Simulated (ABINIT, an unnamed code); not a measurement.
# A GW chain in ABINIT: LiBH4 (F-43m), part 3 of 3

How does a plane-wave GW calculation on LiBH4 (F-43m) run from the first input to the gap?

ABINIT 10.8.3.22 (patched build); PBEsol and many-body steps on it, plane waves. Known limits of the many-body steps: not at the basis limit; coarse k mesh.

So far. Step 3 (Bands along the symmetry lines): The gap is 5.992 eV, as in the run before at this level. Step 4 (Empty states on the mesh, 4×4×4 mesh, 50 bands): On this mesh the gap is 5.992 eV.

## 5. Screening, 4×4×4 mesh, 46 bands, screening to 119.7 eV

The RPA dielectric matrix is built and inverted for each q.

This step: RPA screening on PBEsol, plane waves, norm-conserving pseudopotentials.

Contents of run.abi:

```
acell 3*1.0 Angstrom
rprim 
  0.000000000000 2.855319000000 2.855319000000
  2.855319000000 0.000000000000 2.855319000000
  2.855319000000 2.855319000000 -0.000000000000
ntypat 3
znucl 3 5 1
natom 6
typat 1 2 3 3 3 3
xred 
  0.000000000000 0.000000000000 0.000000000000
  0.500000000000 0.500000000000 0.500000000000
  0.376786667500 0.376786667500 0.376786667500
  0.869639997500 0.376786667500 0.376786667500
  0.376786667500 0.376786667500 0.869639997500
  0.376786667500 0.869639997500 0.376786667500
pp_dirpath "pseudos"
pseudos "Li.upf, B.upf, H.upf"
ecut 34
ngkpt 4 4 4
nshiftk 1
shiftk 0 0 0
kptopt 1
chksymbreak 0
istwfk *1
occopt 1
irdwfk 1
optdriver 3
nband 46
ecuteps 4.4
inclvkb 2
awtr 1
symchi 1
indata_prefix "in"
outdata_prefix "out"
tmpdata_prefix "tmp"
```

On the command line:

```sh
$ abinit run.abi > log
```

Numbers of over 12 decimals in the logs are rounded to 6 here.

What it wrote:

```text
.Version 10.8.3.22 of ABINIT. v10.8.2 released Aug 2026.

 Symmetries : space group F-4 3 m (#216); Bravais cF (face-center cubic)
[... echo of the input left out ...]
== DATASET  1 ==================================================================
-   mpi_nproc: 1, omp_nthreads: -1 (-1 if OMP is not activated)

--- !DatasetInfo
iteration_state: {dtset: 1, }
dimensions: {natom: 6, nkpt: 8, mband: 46, nsppol: 1, nspinor: 1, nspden: 1, mpw: 2996, }
cutoff_energies: {ecut:  34.0, pawecutdg:  -1.0, }
electrons: {nelect:   1.00000000E+01, charge:   0.00000000E+00, occopt:   1.00000000E+00, tsmear:   1.00000000E-02, }

 SCREENING: Calculation of the susceptibility and dielectric matrices

 Based on a program developped by R.W. Godby, V. Olevano, G. Onida, and L. Reining.
 Incorporated in ABINIT by V. Olevano, G.-M. Rignanese, and M. Torrent.
.Using double precision arithmetic ; gwpc =  8

[... cell and pseudopotentials left out ...]
--------------------------------------------------------------------------------

 ==== K-mesh for the wavefunctions ====
 Number of points in the irreducible wedge :     8
[... list of points left out ...]
 Together with 24 symmetry operations and time-reversal symmetry
 yields    64 points in the full Brillouin Zone.

 ==== Q-mesh for the screening function ====
 Number of points in the irreducible wedge :     8
[... list of points left out ...]
 Together with 24 symmetry operations and time-reversal symmetry
 yields    64 points in the full Brillouin Zone.

 setmesh: FFT mesh size selected  =    27x   27x   27
          total number of points  =        19683

 vcoul_init : cutoff-mode = AUXILIARY_FUNCTION
 q-points for optical limit:   1
     1)      0.000010    0.000020    0.000030

- screening: taking advantage of time-reversal symmetry
- Maximum band index for partially occupied states nbvw = 5
- Remaining bands to be divided among processors   nbcw = 41
- Number of bands treated by each node ~41

 Number of electrons calculated from density =   10.0000; Expected =   10.0000
 average of density, n =  0.031828
 r_s =    1.9575
 omega_plasma =   17.2092 [eV]

 calculating chi0 at frequencies [eV] :
  1    0.000000E+00    0.000000E+00
  2    0.000000E+00    1.720919E+01

--------------------------------------------------------------------------------
  q-point number  1        q = ( 0.000000, 0.000000, 0.000000) [r.l.u.]
--------------------------------------------------------------------------------
[... chi0 elements left out ...]
 For q-point:  0.000010 0.000020 0.000030
  dielectric constant =   2.8971
  dielectric constant without local fields =   3.2673

  Average fulfillment of the sum rule on Im[epsilon] for q-point    1 :     67.05  [%]
[... wings left out ...]
  q-point number  2        q = ( 0.250000, 0.000000, 0.000000) [r.l.u.]
--------------------------------------------------------------------------------
[... chi0 elements left out ...]
  Average fulfillment of the sum rule on Im[epsilon] for q-point    2 :     81.31  [%]

 [... 6 further q-points ...]
```

Numbers from this step:

* ε∞ with local fields, on this mesh, along the program's q direction: 2.897
* the same without local fields: 3.267
* plasma frequency: 17.21 eV
* plane waves in the screening matrix: 137

Local fields lower ε∞ by 11 %. On a Γ-centred mesh this coarse the value itself is usually too large, while a short band sum pulls it down.

## 6. Self-energy, 4×4×4 mesh, 46 bands, screening to 119.7 eV

The self-energy is evaluated for the states that the input lists, and the levels follow from it, in one-shot runs by the linearised quasiparticle equation.

This step: G0W0 on PBEsol, plane waves, norm-conserving pseudopotentials.

run.abi, as its differences from that of step 5:

```diff
@@ -27,8 +27,17 @@
 irdwfk 1
-optdriver 3
+optdriver 4
 nband 46
+gwcalctyp 0
+ecutsigx 34
+symsigma 1
+nkptgw 2
+kptgw 
+  0.0000000000 0.0000000000 0.0000000000
+  0.5000000000 0.0000000000 0.0000000000
+bdgw 
+  3 9
+  4 8
 ecuteps 4.4
-inclvkb 2
-awtr 1
-symchi 1
+irdscr 1
+ppmodel 1
 indata_prefix "in"
```

On the command line:

```sh
$ abinit run.abi > log
```

What it wrote:

```text
.Version 10.8.3.22 of ABINIT. v10.8.2 released Aug 2026.

 Symmetries : space group F-4 3 m (#216); Bravais cF (face-center cubic)
[... echo of the input left out ...]
== DATASET  1 ==================================================================
-   mpi_nproc: 1, omp_nthreads: -1 (-1 if OMP is not activated)

--- !DatasetInfo
iteration_state: {dtset: 1, }
dimensions: {natom: 6, nkpt: 8, mband: 46, nsppol: 1, nspinor: 1, nspden: 1, mpw: 2996, }
cutoff_energies: {ecut:  34.0, pawecutdg:  -1.0, }
electrons: {nelect:   1.00000000E+01, charge:   0.00000000E+00, occopt:   1.00000000E+00, tsmear:   1.00000000E-02, }

 SIGMA: Calculation of the GW corrections

 Based on a program developped by R.W. Godby, V. Olevano, G. Onida, and L. Reining.
 Incorporated in ABINIT by V. Olevano, G.-M. Rignanese, and M. Torrent.
.Using double precision arithmetic ; gwpc =  8

[... cell and pseudopotentials left out ...]
--------------------------------------------------------------------------------

 ==== K-mesh for the wavefunctions ====
 Number of points in the irreducible wedge :     8
[... list of points left out ...]
 Together with 24 symmetry operations and time-reversal symmetry
 yields    64 points in the full Brillouin Zone.

 ==== Q-mesh for screening function ====
 Number of points in the irreducible wedge :     8
[... list of points left out ...]
 Together with 24 symmetry operations and time-reversal symmetry
 yields    64 points in the full Brillouin Zone.

 vcoul_init : cutoff-mode = AUXILIARY_FUNCTION
 q-points for optical limit:   1
     1)      0.000010    0.000020    0.000030
 setmesh: FFT mesh size selected  =    45x   45x   45
          total number of points  =        91125

 Number of electrons calculated from density =   10.0000; Expected =   10.0000
 average of density, n =  0.031828
 r_s =    1.9575
 omega_plasma =   17.2092 [eV]

 === KS Band Gaps ===
  >>>> For spin  1
   Minimum direct gap =   6.2975 [eV], located at k-point      :   0.5000  0.0000  0.0000
   Fundamental gap    =   5.9924 [eV], Top of valence bands at :   0.0000  0.0000  0.0000
                                       Bottom of conduction at :   0.5000  0.0000  0.0000
 SIGMA fundamental parameters:
 PLASMON POLE MODEL  1
 number of plane-waves for SigmaX                 2975
 number of plane-waves for SigmaC and W            137
 number of plane-waves for wavefunctions          2975
 number of bands                                    46
 number of independent spin polarizations            1
 number of spinorial components                      1
 number of k-points in IBZ                           8
 number of q-points in IBZ                           8
 number of symmetry operations                      24
 number of k-points in BZ                           64
 number of q-points in BZ                           64
 number of frequencies for dSigma/dE                 9
 frequency step for dSigma/dE [eV]                0.25
 number of omega for Sigma on real axis              0
 max omega for Sigma on real axis  [eV]           0.00
 zcut for avoiding poles [eV]                     0.10

 EPSILON^-1 parameters (SCR file):
 dimension of the eps^-1 matrix on file            137
 dimension of the eps^-1 matrix used               137
 number of plane-waves for wavefunctions          2975
 number of bands                                    46
 number of q-points in IBZ                           8
 number of frequencies                               2
 number of real frequencies                          1
 number of imag frequencies                          1

 matrix elements of self-energy operator (all in [eV])

 Perturbative Calculation

--- !SelfEnergy_ee
iteration_state: {dtset: 1, }
kpoint     : [   0.000,    0.000,    0.000, ]
spin       : 1
KS_gap     :    7.219
QP_gap     :    9.816
Delta_QP_KS:    2.597
data: !SigmaeeData |
     Band     E0 <VxcDFT>   SigX SigC(E0)      Z dSigC/dE  Sig(E)    E-E0       E
        3  -1.929 -12.774 -16.783   2.347   0.799  -0.252 -14.101  -1.327  -3.256
        4  -1.929 -12.774 -16.783   2.347   0.799  -0.252 -14.101  -1.327  -3.256
        5  -1.929 -12.774 -16.783   2.347   0.799  -0.252 -14.101  -1.327  -3.256
        6   5.290  -9.998  -5.046  -3.408   0.823  -0.215  -8.728   1.270   6.560
        7   6.874  -8.805  -3.908  -3.279   0.836  -0.197  -7.453   1.351   8.225
        8   6.874  -8.805  -3.908  -3.279   0.836  -0.197  -7.453   1.351   8.225
        9   6.874  -8.805  -3.908  -3.279   0.836  -0.197  -7.453   1.351   8.225

--- !SelfEnergy_ee
iteration_state: {dtset: 1, }
kpoint     : [   0.500,    0.000,    0.000, ]
spin       : 1
KS_gap     :    6.297
QP_gap     :    8.752
Delta_QP_KS:    2.455
data: !SigmaeeData |
     Band     E0 <VxcDFT>   SigX SigC(E0)      Z dSigC/dE  Sig(E)    E-E0       E
        4  -2.234 -12.580 -16.671   2.385   0.798  -0.254 -13.941  -1.360  -3.594
        5  -2.234 -12.580 -16.671   2.385   0.798  -0.254 -13.941  -1.360  -3.594
        6   4.063  -8.521  -4.170  -3.046   0.839  -0.192  -7.426   1.094   5.158
        7   6.420  -7.795  -3.007  -3.298   0.842  -0.188  -6.541   1.254   7.675
        8   6.420  -7.795  -3.007  -3.298   0.842  -0.188  -6.541   1.254   7.675

== END DATASET(S) ==============================================================
================================================================================

 -outvars: echo values of variables after computation  --------
           etotal      0.0000000000E+00
            nband          46
             nkpt           8
          spgroup         216
 [... the other variables as echoed above ...]

 Calculation completed.
```

This step gave:

| Property | Result |
| --- | --- |
| G0W0 gap on the points computed | 8.414 eV |
| starting gap on the mesh | 5.992 eV |
| k of the valence top | 0, 0, 0 |
| k of the conduction bottom | 0.5, 0, 0 |
| Z at the valence top | 0.799 |
| Z at the conduction bottom | 0.839 |
| least direct G0W0 gap on the computed points | 8.752 eV |

The gap on the mesh goes from 5.99 eV to 8.41 eV, a correction of +2.42 eV.

Limits: finite bands, cutoff and mesh; coarse k mesh. v1 is the top filled band, c1 the lowest empty one. Levels before and after the correction, in eV, zero at the valence-band top of each column:

```csv
,conduction bottom,valence top
Kohn-Sham,5.99,0.00
G0W0,8.41,0.00
```

```csv
,level,energy (eV)
Kohn-Sham,Γ v3-v1,0.000
Kohn-Sham,Γ c1,7.219
Kohn-Sham,Γ c2-c4,8.803
Kohn-Sham,(0.5 0 0) v2-v1,-0.305
Kohn-Sham,(0.5 0 0) c1,5.992
Kohn-Sham,(0.5 0 0) c2-c3,8.349
G0W0,Γ v3-v1,0.000
G0W0,Γ c1,9.816
G0W0,Γ c2-c4,11.481
G0W0,(0.5 0 0) v2-v1,-0.338
G0W0,(0.5 0 0) c1,8.414
G0W0,(0.5 0 0) c2-c3,10.931
```

## 8. Summary of results

```yaml
pbesol_gap: 5.99 eV, indirect
g0w0_gap_on_the_mesh: 8.41 eV
gw_settings: 4×4×4 mesh, 46 bands, screening to 119.7 eV, Godby-Needs plasmon pole
known_limits: not at the basis limit; coarse k mesh
```

**Reading.** G0W0 moves the gap on the mesh from 5.99 eV to 8.41 eV (+2.42 eV), with Z of 0.80 and 0.84 at the edges. Local fields lower the RPA ε∞ on this mesh from 3.27 to 2.90; a Γ-centred mesh this coarse tends to raise both, most where the direct gap is narrow, while a short band sum lowers them. Only 2 of the mesh's irreducible points were corrected, so a valley elsewhere could overtake. Bands and cutoff are finite, so the gap is not at the basis limit. The miss can reach some tenths of an eV and take either sign; the mesh is an error of its own. In the G0W0 run levels were corrected at 2 k points alone, so a gap called «on the mesh» is the least over those, and an edge elsewhere would be missed. The 4×4×4 mesh is coarse for this cell, which bears on the long-range parts of exchange and screening.

[Paths, hosts, dates, memory and timing lines, banners, echoed tables and standing remarks are left out of the program output.]

[Logs are printed without paths, hosts, clocks, repeated set-up lines and the standing remarks that a program may print on its own settings, such as how far it seeks lower states.]

[Runs of the session that timed out or met a known fault of the program may be left out.]

[Hosts, paths, dates, database ids (printed as entryN), source tags and the programs' standing remarks are cut or masked in the printed files.]

[G0W0 gaps are taken among the corrected bands and points alone; a level outside them can change the order at an edge.]

[Where the unnamed code stands beside ABINIT at settings called matched, ABINIT's density can come from a denser mesh and the files from another edition; pairs whose starting gaps differed by over 0.03 eV were left out, so agreement reads better than it is.]
